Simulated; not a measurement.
**LiF (Griceite, Fm-3m) under biaxial strain in the (111) plane**

Aim: how do the optical modes of LiF (Griceite, Fm-3m) shift and split under this strain?

Calculated with an electronic-structure code; DFT LDA, scalar-relativistic, plane waves, PAW; PAW set soft_1.

This is a report of a sequence of runs, with most program output left out.

## (1) The starting structure

Symmetry: Fm-3m, No. 225, cubic system. Conventional cell: a = 4.028 Å, b = 4.028 Å, c = 4.028 Å, α = 90.00°, β = 90.00°, γ = 90.00°. Nearest to Li lie 6 F at 2.01 Å. Nearest to F lie 6 Li at 2.01 Å. Farther neighbours and most contacts between anions are not listed.

## (2) Relaxation

Harmonic phonons are second derivatives at a point where the forces vanish, and they are wanted at zero stress, so atoms and cell are relaxed first.

Contents of input.yaml:

```yaml
crystal:
  lattice:
    - [0.0, 2.014, 2.014]
    - [2.014, 0.0, 2.014]
    - [2.014, 2.014, 0.0]
  atoms:
    - { symbol: Li, position: [0.0, 0.0, 0.0] }
    - { symbol: F, position: [0.5, 0.5, 0.5] }
kpoints:
  mp_grid: { grid: [10, 10, 10] }
hamiltonian:
  xc: lda
  pseudopotentials: { kind: paw, paw: { folder: soft_1 }, xc_functional: pbe }
scf:
  occupations: { method: gaussian, width: 0.02 }
output:
  forces: true
  stress: true
  eigenvalues: true
  write_density: true
  write_potential: true
  elf: true
  volumetric_format: npy
relax:
  adjacent_minimum: "off"
  f_tol: 0.005
  max_steps: 80
  cell: { stress_tol: 0.05 }
```

Started as:

```
> dft run input.yaml --threads 4 --pin off --max-ram 10240MiB --backend cpu --events-out ev --progress --plain --runs-dir out
```

The job ended after 2.6 s (4 threads of Arm Neoverse N1, shared host; peak memory 0.26 GiB; 7.7 s of CPU time).

The steps of the relaxation:

```csv
step,energy less that of the first step (eV),largest force component (eV/Å),pressure (GPa),volume (Å³)
1,0.0000,0.0000,-6.53,16.34
2,-0.0175,0.0000,-4.63,15.89
3,-0.0350,0.0000,0.59,14.90
4,-0.0348,0.0000,-0.05,15.00
5*,-0.0313,0.0000,-0.52,15.00
6,-0.0318,0.0000,0.01,14.92
7*,-0.0315,0.0000,-0.02,14.92
```

Relaxation steps marked * repeat the geometry before them on a plane-wave basis chosen anew for their cell, so energy and pressure can jump there.

Forces are held to the 48 operations that the run works with; a distortion that breaks them can't arise in this run.

```csv
"conventional cell, symmetrised",before,after,change
a (Å),4.028,3.908,-3.0 %
b (Å),4.028,3.908,-3.0 %
c (Å),4.028,3.908,-3.0 %
volume (Å³/atom),8.17,7.46,-8.7 %
```

The relaxed structure:

```xyz
2
Lattice="0.0000 1.9538 1.9538 1.9538 0.0000 1.9538 1.9538 1.9538 0.0000" Properties=species:S:1:pos:R:3 pbc="T T T"
Li    0.0000    0.0000    0.0000
F     1.9538    1.9538    1.9538
```

This step gave:

```yaml
pressure: -0.02136 GPa
gap_on_the_k_mesh: 9.707 eV
volume_per_atom: 7.458 Å³
```

Valence density in the ac plane of the conventional cell at fractional y = 0.000, with atoms of Li and F within 0.2 Å of it. It is the smooth field of the valence electrons, not physical close to the nuclei.

Ten even steps from '_' (0 e/Å³) to '@' (13 e/Å³), each cell a mean:
```
==..______::++##==..______--
____________::::..__________
____________________________
____________________________
..________________________..
++--________..::..______..==
@@++..______==**::______::##
##==..______--==..______::++
::..______________________::
____________________________
____________________________
____________....____________
::..______..==++--________..
**::______::##@@++..______==
```
Columns run along a (3.9 Å), rows up along c (3.9 Å), edges of the conventional cell, whose origin can differ from the input's. Atoms in or near the plane, at fractional coordinates: Li at (0.00, 0.00), Li at (0.50, 0.50), F at (0.50, 0.00), F at (0.00, 0.50).

ELF in the ac plane of the conventional cell at fractional y = 0.000, with atoms of Li and F within 0.2 Å of it. It is the smooth field of the valence electrons, not physical close to the nuclei.

Values, 14 rows by 14 columns, each cell a mean:
```
0.84 0.49 0.09 0.26 0.67 0.78 0.69 0.65 0.76 0.78 0.52 0.11 0.22 0.70
0.28 0.12 0.04 0.17 0.53 0.74 0.78 0.78 0.78 0.69 0.37 0.07 0.06 0.22
0.12 0.10 0.07 0.08 0.28 0.53 0.67 0.71 0.64 0.44 0.15 0.05 0.07 0.11
0.56 0.48 0.30 0.10 0.08 0.17 0.26 0.26 0.21 0.11 0.05 0.15 0.37 0.52
0.78 0.75 0.61 0.30 0.07 0.04 0.09 0.13 0.07 0.03 0.11 0.44 0.69 0.78
0.72 0.77 0.75 0.48 0.10 0.12 0.49 0.64 0.36 0.07 0.21 0.64 0.78 0.76
0.54 0.72 0.78 0.56 0.12 0.28 0.84 0.94 0.64 0.13 0.26 0.71 0.78 0.65
0.65 0.76 0.78 0.52 0.11 0.22 0.70 0.84 0.49 0.09 0.26 0.67 0.78 0.69
0.78 0.78 0.69 0.37 0.07 0.06 0.22 0.28 0.12 0.04 0.17 0.53 0.74 0.78
0.71 0.64 0.44 0.15 0.05 0.07 0.11 0.12 0.10 0.07 0.08 0.28 0.53 0.67
0.26 0.21 0.11 0.05 0.15 0.37 0.52 0.56 0.48 0.30 0.10 0.08 0.17 0.26
0.13 0.07 0.03 0.11 0.44 0.69 0.78 0.78 0.75 0.61 0.30 0.07 0.04 0.09
0.64 0.36 0.07 0.21 0.64 0.78 0.76 0.72 0.77 0.75 0.48 0.10 0.12 0.49
0.94 0.64 0.13 0.26 0.71 0.78 0.65 0.54 0.72 0.78 0.56 0.12 0.28 0.84
```
Columns run along a (3.9 Å), rows up along c (3.9 Å), edges of the conventional cell, whose origin can differ from the input's. Atoms in or near the plane, at fractional coordinates: Li at (0.00, 0.00), Li at (0.50, 0.50), F at (0.50, 0.00), F at (0.00, 0.50).

Electrostatic potential energy in the ac plane of the conventional cell at fractional y = 0.000, with atoms of Li and F within 0.2 Å of it. With pseudopotentials it is smooth inside the atoms' cores, unlike the true potential.

Ten even steps from '_' (-41 eV) to '@' (8 eV), each cell a mean:
```
::==##@@%%==____..**@@%%**--
++**%%@@@@##==--++%%@@@@##**
%%@@@@@@@@@@%%%%@@@@@@@@@@%%
@@@@@@@@@@@@@@@@@@@@@@@@@@@@
++##@@@@@@%%##**##@@@@@@%%**
..--##@@@@**==--++##@@@@++..
__..++@@%%++::..--**@@%%--__
__..**@@%%**--::==##@@%%==__
--++%%@@@@##**++**%%@@@@##==
%%@@@@@@@@@@%%%%@@@@@@@@@@%%
@@@@@@@@@@@@@@@@@@@@@@@@@@@@
**##@@@@@@%%**++##@@@@@@%%##
--++##@@@@++....--##@@@@**==
..--**@@%%--____..++@@%%++::
```
Columns run along a (3.9 Å; values clipped at the 3rd and 97th percentile), rows up along c (3.9 Å), edges of the conventional cell, whose origin can differ from the input's. Atoms in or near the plane, at fractional coordinates: Li at (0.00, 0.00), Li at (0.50, 0.50), F at (0.50, 0.00), F at (0.00, 0.50).

In this step the volume went from 8.17 to 7.46 Å³/atom.

## (3) Relaxation

The relaxation is repeated from its end on the same settings, as a check that it has come to rest.

input.yaml, the sections that differ from step 2:

```yaml
crystal:
  lattice:
    - [0.0, 1.9537582109, 1.9537582109]
    - [1.9537582109, 0.0, 1.9537582109]
    - [1.9537582109, 1.9537582109, 0.0]
  atoms:
    - { symbol: Li, position: [0.0, 0.0, 0.0] }
    - { symbol: F, position: [0.5, 0.5, 0.5] }
output:
  forces: true
  stress: true
  eigenvalues: true
# kpoints, hamiltonian, scf, relax: as in step 2
```

It took 0.81 s on 4 threads; peak memory 0.25 GiB; 2.3 s of CPU time.

Little changed from the start: no atom moved by 0.005 Å and no cell edge by 0.1 %.

This step gave:

```yaml
pressure: -0.02135 GPa
```

In this step the volume went from 7.46 to 7.46 Å³/atom.

## (4) Tight relaxation

Phonons need small forces and stress, so the relaxation is finished with tight tolerances on 12×12×12 k points.

input.yaml, the sections that differ from step 3:

```yaml
kpoints:
  mp_grid: { grid: [12, 12, 12] }
scf:
  occupations: { method: fixed }
relax:
  adjacent_minimum: "off"
  f_tol: 0.001
  max_steps: 60
  cell: { stress_tol: 0.01 }
# crystal, hamiltonian, output: as in step 3
```

It took 1.6 s on 4 threads; peak memory 0.26 GiB.

Little changed from the start: no atom moved by 0.005 Å and no cell edge by 0.1 %.

This step gave:

```
pressure          : -0.003897 GPa
gap on the k-mesh : 9.709 eV
volume per atom   : 7.456 Å³
```

The forces vanish by symmetry and the pressure is -0.004 GPa, within the tolerances set. The cell now holds 7.46 Å³/atom.

## (5) Zone-centre response at rest

The modes at rest are the reference of the series, and the response to a field gives the dielectric tensor and the Born charges.

input.yaml, the sections that differ from step 4:

```yaml
crystal:
  lattice:
    - [0.0, 1.9536259226, 1.9536259226]
    - [1.9536259226, 0.0, 1.9536259226]
    - [1.9536259226, 1.9536259226, 0.0]
  atoms:
    - { symbol: Li, position: [0.0, 0.0, 0.0] }
    - { symbol: F, position: [0.5, 0.5, 0.5] }
output:
  eigenvalues: true
phonons:
  method: dfpt
  dielectric: true
  rigid_motions: translations
# kpoints, hamiltonian, scf: as in step 4
# relax: removed
```

Run time: 6.2 s. Hardware: 4 threads; peak memory 0.33 GiB; 20 s of CPU time.

This step gave:

```yaml
sum_rule_residual_before_enforcement: 1.03e-4 eV/Å²
miss_of_the_charge_sum_rule: 1.93e-6 e
point_group: m-3m
highest_optical_mode_at_the_zone_centre_no_lo_to_term: 339.1 cm⁻¹
lowest_optical_zone_centre_mode: 339.1 cm⁻¹
mean_high_frequency_dielectric_constant: 2.118
largest_born_charge_third_of_the_trace: 1.040 e
mean_static_dielectric_constant: 8.227
top_of_the_zone_centre_spectrum_with_the_field: 668.2 cm⁻¹
```

Without the LO-TO term. Patterns of degenerate modes are one choice out of their space. The modes at Γ (shares of kinetic energy by element, %):

```csv
mode,frequency (cm⁻¹),symmetry,Li %,F %
1,0.0,acoustic,27,73
2,0.0,acoustic,27,73
3,0.0,acoustic,27,73
4,339.1,T1u,73,27
5,339.1,T1u,73,27
6,339.1,T1u,73,27
```

Displacements in mode 4 (339.1 cm⁻¹), the largest set to 1:
```
Li1  0.00  0.00  1.00
F2   0.00  0.00 -0.37
```

Optical modes at the zone centre, without and with the macroscopic field of the longitudinal modes; each column is sorted by frequency, so a row need not hold one and the same mode. Modes with and without the field, by row:

```csv
rank among optical modes,no field (cm⁻¹),"q along (1, 0, 0) (cm⁻¹)"
1,339.1,339.1
2,339.1,339.1
3,339.1,668.2
```

Born charge (rows field, columns displacement) (e), principal values of the symmetric part by kind of site:

```csv
atom,atoms with these values,low,middle,high,mean
Li1,1,1.04,1.04,1.04,1.04
F2,1,-1.04,-1.04,-1.04,-1.04
```

In full for Li1:

```
1.04 0.00 0.00
0.00 1.04 0.00
0.00 0.00 1.04
```

High-frequency dielectric tensor:

```
2.12 0.00 0.00
0.00 2.12 0.00
0.00 0.00 2.12
```

Static dielectric tensor (ions relaxed, fixed cell):

```
8.23 0.00 0.00
0.00 8.23 0.00
0.00 0.00 8.23
```

Transverse modes. Infrared lines, with heights relative to the strongest:

```csv
position (cm⁻¹),label,relative intensity
339,T1u,100
```

Before it was imposed, the acoustic sum rule was missed by 1.0e-4 eV/Å² and the charge sum rule by 1.9e-6 e. Small misses are needed for a sound result but don't prove that mesh and cutoff are converged. The lowest optical mode is real, 339 cm⁻¹.

## (6) A member of the series: biaxial strain of +4 % in the (111) plane

The cell takes a biaxial strain of +4 % in the (111) plane. The strained lengths are held, while the rest of the cell and the atoms relax.

input.yaml, the sections that differ from step 5:

```yaml
crystal:
  lattice:
    - [-0.0702790287, 1.9614919309, 1.9614919309]
    - [1.9614919309, -0.0702790287, 1.9614919309]
    - [1.9614919309, 1.9614919309, -0.0702790287]
  atoms:
    - { symbol: Li, position: [0.0, 0.0, 0.0] }
    - { symbol: F, position: [0.5, 0.5, 0.5] }
  conventional_axes: [[-1, 1, 0], [0, -1, 1], [1, 1, 1]]
output:
  forces: true
  stress: true
  eigenvalues: true
relax:
  adjacent_minimum: "off"
  f_tol: 0.001
  max_steps: 60
  cell: { stress_tol: 0.01, fix: [a, b, gamma] }
# kpoints, hamiltonian, scf: as in step 5
# phonons: removed
```

Elapsed: 4.9 s, on 4 threads; peak memory 0.29 GiB.

Step by step:

```csv
step,energy less that of the first step (eV),largest force component (eV/Å),pressure (GPa),volume (Å³)
1,0.0000,0.0000,-4.84,15.90
2,-0.0003,0.0000,-4.69,15.87
3,-0.0005,0.0000,-4.51,15.83
4*,-0.0002,0.0000,-4.54,15.83
5,-0.0002,0.0000,-4.51,15.83
6*,-0.0002,0.0000,-4.51,15.83
```

Relaxation steps marked * repeat the geometry before them on a plane-wave basis chosen anew for their cell, so energy and pressure can jump there.

Forces are held to the 12 operations that the run works with; a distortion that breaks them can't arise in this run.

```csv
"conventional cell, symmetrised",before,after,change
a (Å),2.873,2.873,-0.0 %
b (Å),2.873,2.873,-0.0 %
c (Å),6.673,6.640,-0.5 %
volume (Å³/atom),7.95,7.91,-0.5 %
```

Final coordinates:

```cif
data_structure
_symmetry_space_group_name_H-M 'P 1'
_symmetry_Int_Tables_number 1
_cell_length_a 2.7662
_cell_length_b 2.7662
_cell_length_c 2.7662
_cell_angle_alpha 62.581
_cell_angle_beta 62.581
_cell_angle_gamma 62.581
_cell_volume 15.83
loop_
_atom_site_label
_atom_site_type_symbol
_atom_site_fract_x
_atom_site_fract_y
_atom_site_fract_z
_atom_site_occupancy
Li1 Li 0.00000 0.00000 0.00000 1
F2 F 0.50000 0.50000 0.50000 1
```

This step gave:

```yaml
pressure: -4.513 GPa
gap_on_the_k_mesh: 8.912 eV
volume_per_atom: 7.913 Å³
```

The forces vanish by symmetry.

## (7) Zone-centre modes of the member: biaxial strain of +4 % in the (111) plane

The zone-centre modes follow for biaxial strain of +4 % in the (111) plane, with the response to a field.

input.yaml, the sections that differ from step 6:

```yaml
crystal:
  lattice:
    - [-0.0765536279, 1.9552173317, 1.9552173317]
    - [1.9552173317, -0.0765536279, 1.9552173317]
    - [1.9552173317, 1.9552173317, -0.0765536279]
  atoms:
    - { symbol: Li, position: [0.0, 0.0, 0.0] }
    - { symbol: F, position: [0.5, 0.5, 0.5] }
output:
  eigenvalues: true
phonons:
  method: dfpt
  dielectric: true
  rigid_motions: translations
# kpoints, hamiltonian, scf: as in step 6
# relax: removed
```

Wall time 10 s (4 threads); peak memory 0.47 GiB; 37 s of CPU time.

This step gave:

* sum-rule residual before enforcement: 9.47e-5 eV/Å²
* miss of the charge sum rule: 3.24e-6 e
* point group: -3m
* highest optical mode at the zone centre (no LO-TO term): 283.9 cm⁻¹
* lowest optical zone-centre mode: 282.6 cm⁻¹
* mean high-frequency dielectric constant: 2.102
* largest Born charge (third of the trace): 1.048 e
* mean static dielectric constant: 10.48
* top of the zone-centre spectrum with the field: 632.0 cm⁻¹

Without the LO-TO term. Patterns of degenerate modes are one choice out of their space. Modes at Γ, with each element's share of the kinetic energy:

```csv
mode,frequency (cm⁻¹),symmetry,Li %,F %
1,0.0,acoustic,27,73
2,0.0,acoustic,27,73
3,0.0,acoustic,27,73
4,282.6,Eu,73,27
5,282.6,Eu,73,27
6,283.9,A2u,73,27
```

Transverse modes. Lines of the infrared spectrum (strongest = 100):

```csv
position (cm⁻¹),relative intensity
283,100
284,48
```

Without the LO-TO term the lowest optical mode is real, 283 cm⁻¹, and the highest lies at 283.9 cm⁻¹.

For the mean static dielectric tensor (ions relaxed, fixed cell), step 5 gave 8.23; this run, with strain 4 %, gives 10.5 (+27 %).

## (8) A member of the series: biaxial strain of -4 % in the (111) plane

The cell takes a biaxial strain of -4 % in the (111) plane. The strained lengths are held, while the rest of the cell and the atoms relax.

input.yaml, the sections that differ from step 7:

```yaml
crystal:
  lattice:
    - [0.069792508, 1.9452733936, 1.9452733936]
    - [1.9452733936, 0.069792508, 1.9452733936]
    - [1.9452733936, 1.9452733936, 0.069792508]
  atoms:
    - { symbol: Li, position: [0.0, 0.0, 0.0] }
    - { symbol: F, position: [0.5, 0.5, 0.5] }
  conventional_axes: [[-1, 1, 0], [0, -1, 1], [1, 1, 1]]
output:
  forces: true
  stress: true
  eigenvalues: true
relax:
  adjacent_minimum: "off"
  f_tol: 0.001
  max_steps: 60
  cell: { stress_tol: 0.01, fix: [a, b, gamma] }
# kpoints, hamiltonian, scf: as in step 7
# phonons: removed
```

The job ended after 5.3 s (4 threads; peak memory 0.29 GiB).

(Continued in part 2 of 2.)

[Logs are printed without paths, hosts, clocks, repeated set-up lines and the standing remarks that a program may print on its own settings, such as how far it seeks lower states.]

[Hosts, paths, dates, database ids (printed as entryN), source tags and the programs' standing remarks are cut or masked in the printed files.]
